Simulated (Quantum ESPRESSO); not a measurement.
# ZnSe (Stilleite): functionals and potentials for phonons, part 2 of 3

How much do the vibrations of ZnSe (Stilleite) move from one level of theory to another?

Quantum ESPRESSO 7.5; DFT LDA, scalar-relativistic, plane waves, PseudoDojo norm-conserving pseudopotentials.

So far, highest optical zone-centre mode (no LO-TO term) (cm⁻¹): step 6 (zone-centre analysis) 219; step 11 (PBE PseudoDojo norm-conserving, cell volume +9.0 %) 196; step 17 (PBE D3(BJ) GBRV ultrasoft, cell volume +4.7 %, cutoff 45 Ry) 210.

### Step 18. Check by a frozen phonon, PBE+D3(BJ), GBRV ultrasoft

Input file frozen.in:

```
 &control
    calculation='scf',
    prefix='x',
    outdir='./tmp',
    pseudo_dir='./pseudo',
    tprnfor=.true.,
 /
 &system
    ibrav=0,
    nat=2,
    ntyp=2,
    ecutwfc=45.0,
    ecutrho=270.0,
    occupations='fixed',
    nbnd=15,
    vdw_corr='grimme-d3',
    dftd3_version=4,
    dftd3_threebody=.false.,
 /
 &electrons
    conv_thr=1.0d-11,
    mixing_beta=0.7,
    electron_maxstep=100,
 /
ATOMIC_SPECIES
 Zn     65.3800  Zn.upf
 Se     78.9710  Se.upf
CELL_PARAMETERS angstrom
    -2.826592810    0.000000000    2.826592810
     0.000000000    2.826592810    2.826592810
    -2.826592810    2.826592810    0.000000000
ATOMIC_POSITIONS crystal
 Zn    -0.002016961   0.003289782   0.002016961
 Se     0.251669717   0.247276220   0.248330283
K_POINTS automatic
 8 8 8 0 0 0
```

Started as:

```console
$ OMP_NUM_THREADS=1 mpirun -n 4 pw.x -nk 4 -in frozen.in > frozen.out
```

It took 47 s on 4 MPI ranks of Arm Neoverse V1, shared host; 3.1 min of CPU time.

Numbers from this step:

```yaml
gap_on_the_k_mesh: 1.283 eV
frequency_from_the_forces: 209.5 cm⁻¹
frequency_from_linear_response: 209.6 cm⁻¹
```

The forces give 209.5 cm⁻¹ against 209.6 cm⁻¹ from linear response after the sum rule.

### Step 19. Relaxation, Wu-Cohen GGA, GBRV ultrasoft

The potential files stay those of the level before; they were made for another functional, which input_dft overrides.

This step: DFT Wu-Cohen GGA, scalar-relativistic, plane waves, GBRV ultrasoft pseudopotentials (Quantum ESPRESSO 7.5).

Input file relax.in:

```
 &control
    calculation='vc-relax',
    prefix='x',
    outdir='./tmp',
    pseudo_dir='./pseudo',
    tprnfor=.true.,
    tstress=.true.,
    forc_conv_thr=2.0d-05,
    etot_conv_thr=1.0d-07,
    nstep=40,
 /
 &system
    ibrav=0,
    nat=2,
    ntyp=2,
    ecutwfc=54,
    ecutrho=324.0,
    input_dft='wc',
    occupations='fixed',
    nbnd=15,
 /
 &electrons
    conv_thr=1.0d-11,
    mixing_beta=0.7,
    electron_maxstep=100,
 /
 &ions
 /
 &cell
    press_conv_thr=0.2,
 /
ATOMIC_SPECIES
 Zn     65.3800  Zn.upf
 Se     78.9710  Se.upf
CELL_PARAMETERS angstrom
    -2.783292649    0.000000000    2.783292649
     0.000000000    2.783292649    2.783292649
    -2.783292649    2.783292649    0.000000000
ATOMIC_POSITIONS crystal
 Zn     0.000000000   0.000000000   0.000000000
 Se     0.250000000   0.250000000   0.250000000
K_POINTS automatic
 8 8 8 0 0 0
```

Started as:

```console
$ OMP_NUM_THREADS=1 mpirun -n 4 pw.x -nk 4 -in relax.in > relax.out
```

Elapsed: 38 s, on 4 MPI ranks; 2.5 min of CPU time.

Relaxation path:

| step | energy less that of the first step (eV) | largest force (eV/Å) | pressure (GPa) | volume (Å³) |
| --- | --- | --- | --- | --- |
| 1 | 0.0000 | 0.0000 | 2.63 | 43.12 |
| 2 | -0.0077 | 0.0000 | 1.60 | 43.70 |
| 3 | -0.0120 | 0.0000 | 0.55 | 44.35 |
| 4 | -0.0126 | 0.0000 | 0.02 | 44.69 |
| 5 | -0.0126 | 0.0000 | 0.00 | 44.70 |
| 6 | -0.0138 | 0.0000 | 0.05 | 44.70 |

| conventional cell, symmetrised | before | after | change |
| --- | --- | --- | --- |
| a (Å) | 5.567 | 5.634 | +1.2 % |
| b (Å) | 5.567 | 5.634 | +1.2 % |
| c (Å) | 5.567 | 5.634 | +1.2 % |
| volume (Å³/atom) | 21.56 | 22.35 | +3.7 % |

The relaxed structure:

```
CELL_PARAMETERS angstrom
-2.81688 0.00000 2.81688
0.00000 2.81688 2.81688
-2.81688 2.81688 0.00000
ATOMIC_POSITIONS crystal
Zn 0.00000 0.00000 0.00000
Se 0.25000 0.25000 0.25000
```

Read from the output:

* volume per atom: 22.35 Å³
* pressure: 0.05000 GPa
* gap on the k-mesh: 1.179 eV

The volume changes by +3.7 % from the cell with which this run began.

### Step 20. Ground state, Wu-Cohen GGA, GBRV ultrasoft

Input file scf.in:

```
 &control
    calculation='scf',
    prefix='x',
    outdir='./tmp',
    pseudo_dir='./pseudo',
    tprnfor=.true.,
    tstress=.true.,
 /
 &system
    ibrav=0,
    nat=2,
    ntyp=2,
    ecutwfc=45.0,
    ecutrho=270.0,
    input_dft='wc',
    occupations='fixed',
    nbnd=15,
 /
 &electrons
    conv_thr=1.0d-12,
    mixing_beta=0.7,
    electron_maxstep=100,
 /
ATOMIC_SPECIES
 Zn     65.3800  Zn.upf
 Se     78.9710  Se.upf
CELL_PARAMETERS angstrom
    -2.816881424    0.000000000    2.816881424
     0.000000000    2.816881424    2.816881424
    -2.816881424    2.816881424    0.000000000
ATOMIC_POSITIONS crystal
 Zn     0.000000000   0.000000000   0.000000000
 Se     0.250000000   0.250000000   0.250000000
K_POINTS automatic
 8 8 8 0 0 0
```

Started as:

```console
$ OMP_NUM_THREADS=1 mpirun -n 4 pw.x -nk 4 -in scf.in > scf.out
```

Run time: 8 s. Hardware: 4 MPI ranks.

This step gave:

```
pressure : -0.124 GPa
```

### Step 21. Linear response at Γ, Wu-Cohen GGA, GBRV ultrasoft

It starts from a fresh copy of the ground state of step 20.

Input file ph.in:

```
phonons
 &inputph
    prefix='x',
    outdir='./tmp',
    fildyn='g.dyn',
    tr2_ph=1.0d-18,
    epsil=.true.,
 /
0.000000000000 0.000000000000 0.000000000000
```

Started as:

```console
$ OMP_NUM_THREADS=1 mpirun -n 4 ph.x -nk 4 -in ph.in > ph.out
```

Run time: 3.3 min. Hardware: 4 MPI ranks; 13 min of CPU time.

Numbers from this step:

| Property | Result |
| --- | --- |
| miss of the charge sum rule | 0.05362 e |
| largest acoustic frequency at the zone centre before the sum rule | -2.45 cm⁻¹ |
| highest optical zone-centre mode (no LO-TO term) | 209.8 cm⁻¹ |
| lowest optical zone-centre mode | 209.8 cm⁻¹ |
| mean high-frequency dielectric constant | 8.459 |
| largest Born charge in size (third of the trace) | 2.091 e |

Born charge (rows field, columns displacement), before the sum rule (e), principal values of the symmetric part by kind of site:

| atom | atoms with these values | low | middle | high | mean |
| --- | --- | --- | --- | --- | --- |
| Zn1 | 1 | 2.04 | 2.04 | 2.04 | 2.04 |
| Se2 | 1 | -2.09 | -2.09 | -2.09 | -2.09 |

In full for Se2:

```
-2.09  0.00  0.00
 0.00 -2.09  0.00
 0.00  0.00 -2.09
```

The acoustic modes at Γ come out as far as 2.5 cm⁻¹ from zero, where they should vanish, a small numerical error; the Born charges miss their sum rule by 0.054 e, too much: mesh or cutoff is short for the field response.

### Step 22. Modes with the sum rule, Wu-Cohen GGA, GBRV ultrasoft

Input file dynmat.in:

```
 &input
    fildyn='g.dyn',
    asr='simple',
    fileig='dynmat.eig',
    lperm=.true.,
 /
```

Started as:

```console
$ dynmat.x -in dynmat.in > dynmat.out
```

Run time: 0.46 s. Hardware: 1 thread.

This step gave:

```
mean static dielectric constant : 11.44
```

Unit eigenvectors of the mass-weighted matrix after the sum rule; no LO-TO term. Modes at Γ, with each element's share of the kinetic energy:

| mode | frequency (cm⁻¹) | symmetry | Zn % | Se % |
| --- | --- | --- | --- | --- |
| 1 | 0.0 | acoustic | 45 | 55 |
| 2 | 0.0 | acoustic | 45 | 55 |
| 3 | 0.0 | acoustic | 45 | 55 |
| 4 | 209.8 | T2 | 55 | 45 |
| 5 | 209.8 | T2 | 55 | 45 |
| 6 | 209.8 | T2 | 55 | 45 |

With Wu-Cohen GGA and GBRV ultrasoft the highest optical mode lies at 210 cm⁻¹, -4.3 % from the first level, in a cell 3.7 % larger.

### Step 23. A frozen mode, Wu-Cohen GGA, GBRV ultrasoft

Input file frozen.in:

```
 &control
    calculation='scf',
    prefix='x',
    outdir='./tmp',
    pseudo_dir='./pseudo',
    tprnfor=.true.,
 /
 &system
    ibrav=0,
    nat=2,
    ntyp=2,
    ecutwfc=45.0,
    ecutrho=270.0,
    input_dft='wc',
    occupations='fixed',
    nbnd=15,
 /
 &electrons
    conv_thr=1.0d-11,
    mixing_beta=0.7,
    electron_maxstep=100,
 /
ATOMIC_SPECIES
 Zn     65.3800  Zn.upf
 Se     78.9710  Se.upf
CELL_PARAMETERS angstrom
    -2.816881424    0.000000000    2.816881424
     0.000000000    2.816881424    2.816881424
    -2.816881424    2.816881424    0.000000000
ATOMIC_POSITIONS crystal
 Zn    -0.002662519   0.002662519  -0.002662519
 Se     0.252204446   0.247795554   0.252204446
K_POINTS automatic
 8 8 8 0 0 0
```

Started as:

```console
$ OMP_NUM_THREADS=1 mpirun -n 4 pw.x -nk 4 -in frozen.in > frozen.out
```

The job ended after 20 s (4 MPI ranks; 79 s of CPU time).

Numbers from this step:

| Item | Value |
| --- | --- |
| gap on the k-mesh | 1.149 eV |
| frequency from the forces | 209.7 cm⁻¹ |
| frequency from linear response | 209.8 cm⁻¹ |

The forces give 209.7 cm⁻¹ against 209.8 cm⁻¹ from linear response after the sum rule.

### Step 24. Relaxing the cell and atoms, vdW-DF-cx, GBRV ultrasoft

The potential files stay those of the level before; they were made for another functional, which input_dft overrides.

This step: DFT vdW-DF-cx, scalar-relativistic, plane waves, GBRV ultrasoft pseudopotentials (Quantum ESPRESSO 7.5).

Edit relax.in of step 19 so:

```diff
@@ -17,3 +17,3 @@
     ecutrho=324.0,
-    input_dft='wc',
+    input_dft='vdw-df-cx',
     occupations='fixed',
```

Started as:

```console
$ OMP_NUM_THREADS=1 mpirun -n 4 pw.x -nk 4 -in relax.in > relax.out
```

The job ended after 74 s (4 MPI ranks; 5 min of CPU time).

Relaxation path:

| step | energy less that of the first step (eV) | largest force (eV/Å) | pressure (GPa) | volume (Å³) |
| --- | --- | --- | --- | --- |
| 1 | 0.0000 | 0.0000 | 3.00 | 43.12 |
| 2 | -0.0100 | 0.0000 | 1.84 | 43.79 |
| 3 | -0.0157 | 0.0000 | 0.65 | 44.53 |
| 4 | -0.0165 | 0.0000 | 0.03 | 44.93 |
| 5 | -0.0165 | 0.0000 | 0.00 | 44.95 |
| 6 | -0.0165 | 0.0000 | 0.00 | 44.95 |
| 7 | -0.0184 | 0.0000 | 0.07 | 44.95 |

| conventional cell, symmetrised | before | after | change |
| --- | --- | --- | --- |
| a (Å) | 5.567 | 5.644 | +1.4 % |
| b (Å) | 5.567 | 5.644 | +1.4 % |
| c (Å) | 5.567 | 5.644 | +1.4 % |
| volume (Å³/atom) | 21.56 | 22.48 | +4.2 % |

Final coordinates:

```
Zn Se
1.0
    -2.82214    0.00000    2.82214
     0.00000    2.82214    2.82214
    -2.82214    2.82214    0.00000
Zn Se
1 1
Direct
  0.00000 0.00000 0.00000
  0.25000 0.25000 0.25000
```

This step gave:

```yaml
volume_per_atom: 22.48 Å³
pressure: 0.065 GPa
gap_on_the_k_mesh: 1.198 eV
```

The volume changes by +4.2 % from the cell with which this run began.

### Step 25. Ground state, vdW-DF-cx, GBRV ultrasoft

Edit scf.in of step 20 so:

```diff
@@ -14,3 +14,3 @@
     ecutrho=270.0,
-    input_dft='wc',
+    input_dft='vdw-df-cx',
     occupations='fixed',
@@ -27,5 +27,5 @@
 CELL_PARAMETERS angstrom
-    -2.816881424    0.000000000    2.816881424
-     0.000000000    2.816881424    2.816881424
-    -2.816881424    2.816881424    0.000000000
+    -2.822137742    0.000000000    2.822137742
+     0.000000000    2.822137742    2.822137742
+    -2.822137742    2.822137742    0.000000000
 ATOMIC_POSITIONS crystal
```

Started as:

```console
$ OMP_NUM_THREADS=1 mpirun -n 4 pw.x -nk 4 -in scf.in > scf.out
```

It took 26 s on 4 MPI ranks.

This step gave:

| Item | Value |
| --- | --- |
| pressure | -0.137 GPa |
| gap on the k-mesh | 1.197 eV |

### Step 26. Linear response at Γ, vdW-DF-cx, GBRV ultrasoft

It starts from a fresh copy of the ground state of step 25.

ph.in is that of step 21.

Started as:

```console
$ OMP_NUM_THREADS=1 mpirun -n 4 ph.x -nk 4 -in ph.in > ph.out
```

It took 4.4 min on 4 MPI ranks; 18 min of CPU time.

Numbers from this step:

* miss of the charge sum rule: 0.05132 e
* largest acoustic frequency at the zone centre before the sum rule: 32.18 cm⁻¹
* highest optical zone-centre mode (no LO-TO term): 210.3 cm⁻¹
* lowest optical zone-centre mode: 210.3 cm⁻¹
* mean high-frequency dielectric constant: 8.348
* largest Born charge in size (third of the trace): 2.115 e

Born charge (rows field, columns displacement), before the sum rule (e), principal values of the symmetric part by kind of site:

| atom | atoms with these values | low | middle | high | mean |
| --- | --- | --- | --- | --- | --- |
| Zn1 | 1 | 2.06 | 2.06 | 2.06 | 2.06 |
| Se2 | 1 | -2.12 | -2.12 | -2.12 | -2.12 |

In full for Se2:

```
-2.12  0.00  0.00
 0.00 -2.12  0.00
 0.00  0.00 -2.12
```

The acoustic modes at Γ come out as far as 32.2 cm⁻¹ from zero, where they should vanish, a sizeable error of basis and grid or of the response kernel of this functional; the Born charges miss their sum rule by 0.051 e, too much: mesh or cutoff is short for the field response.

### Step 27. Zone-centre analysis, vdW-DF-cx, GBRV ultrasoft

dynmat.in is that of step 22.

Started as:

```console
$ dynmat.x -in dynmat.in > dynmat.out
```

The job ended after 0.46 s (1 thread).

This step gave:

```
highest optical zone-centre mode (no LO-TO term) : 207.8 cm⁻¹
lowest optical zone-centre mode                  : 207.8 cm⁻¹
```

Unit eigenvectors of the mass-weighted matrix after the sum rule; no LO-TO term. The modes at Γ (shares of kinetic energy by element, %):

| mode | frequency (cm⁻¹) | symmetry | Zn % | Se % |
| --- | --- | --- | --- | --- |
| 1 | 0.0 | acoustic | 45 | 55 |
| 2 | 0.0 | acoustic | 45 | 55 |
| 3 | 0.0 | acoustic | 45 | 55 |
| 4 | 207.8 | T2 | 55 | 45 |
| 5 | 207.8 | T2 | 55 | 45 |
| 6 | 207.8 | T2 | 55 | 45 |

With vdW-DF-cx and GBRV ultrasoft the highest optical mode lies at 208 cm⁻¹, -5.2 % from the first level, in a cell 4.2 % larger.

### Step 28. A frozen mode, vdW-DF-cx, GBRV ultrasoft

Input file frozen.in:

```
 &control
    calculation='scf',
    prefix='x',
    outdir='./tmp',
    pseudo_dir='./pseudo',
    tprnfor=.true.,
 /
 &system
    ibrav=0,
    nat=2,
    ntyp=2,
    ecutwfc=45.0,
    ecutrho=270.0,
    input_dft='vdw-df-cx',
    occupations='fixed',
    nbnd=15,
 /
 &electrons
    conv_thr=1.0d-11,
    mixing_beta=0.7,
    electron_maxstep=100,
 /
ATOMIC_SPECIES
 Zn     65.3800  Zn.upf
 Se     78.9710  Se.upf
CELL_PARAMETERS angstrom
    -2.822137742    0.000000000    2.822137742
     0.000000000    2.822137742    2.822137742
    -2.822137742    2.822137742    0.000000000
ATOMIC_POSITIONS crystal
 Zn     0.002657560   0.002657560  -0.002657560
 Se     0.247799660   0.247799660   0.252200340
K_POINTS automatic
 8 8 8 0 0 0
```

Started as:

```console
$ OMP_NUM_THREADS=1 mpirun -n 4 pw.x -nk 4 -in frozen.in > frozen.out
```

Wall time 34 s (4 MPI ranks).

This step gave:

```yaml
gap_on_the_k_mesh: 1.168 eV
frequency_from_the_forces: 207.5 cm⁻¹
frequency_from_linear_response: 207.8 cm⁻¹
```

The forces give 207.5 cm⁻¹ against 207.8 cm⁻¹ from linear response after the sum rule and 210.3 cm⁻¹ before it.

### Step 29. Relaxation, LDA, JTH PAW

The potential files change with the level, under the same file names as before.

This step: DFT LDA, scalar-relativistic, plane waves, JTH PAW pseudopotentials (Quantum ESPRESSO 7.5).

Edit relax.in of step 24 so:

```diff
@@ -15,7 +15,6 @@
     ntyp=2,
-    ecutwfc=54,
-    ecutrho=324.0,
-    input_dft='vdw-df-cx',
+    ecutwfc=60,
+    ecutrho=300.0,
     occupations='fixed',
-    nbnd=15,
+    nbnd=11,
  /
```

Started as:

```console
$ OMP_NUM_THREADS=1 mpirun -n 4 pw.x -nk 4 -in relax.in > relax.out
```

The job ended after 17 s (4 MPI ranks).

Little changed from the start: no atom moved by 0.005 Å and no cell edge by 0.1 %.

This step gave:

- volume per atom: 21.56 Å³
- pressure: -0.01 GPa
- gap on the k-mesh: 1.255 eV

### Step 30. Ground state, LDA, JTH PAW

Edit scf.in of step 25 so:

```diff
@@ -12,7 +12,6 @@
     ntyp=2,
-    ecutwfc=45.0,
-    ecutrho=270.0,
-    input_dft='vdw-df-cx',
+    ecutwfc=50.0,
+    ecutrho=250.0,
     occupations='fixed',
-    nbnd=15,
+    nbnd=11,
  /
@@ -27,5 +26,5 @@
 CELL_PARAMETERS angstrom
-    -2.822137742    0.000000000    2.822137742
-     0.000000000    2.822137742    2.822137742
-    -2.822137742    2.822137742    0.000000000
+    -2.783292649    0.000000000    2.783292649
+     0.000000000    2.783292649    2.783292649
+    -2.783292649    2.783292649    0.000000000
 ATOMIC_POSITIONS crystal
```

Started as:

```console
$ OMP_NUM_THREADS=1 mpirun -n 4 pw.x -nk 4 -in scf.in > scf.out
```

The job ended after 8.6 s (4 MPI ranks; 34 s of CPU time).

Read from the output:

```
pressure : 0.018 GPa
```

(Continued in part 3 of 3.)

[Host names and launcher messages were left out of these logs when they were recorded.]

[Logs are printed without paths, hosts, clocks, repeated set-up lines and the standing remarks that a program may print on its own settings, such as how far it seeks lower states.]

[Hosts, paths, dates, database ids (printed as entryN), source tags and the programs' standing remarks are cut or masked in the printed files.]
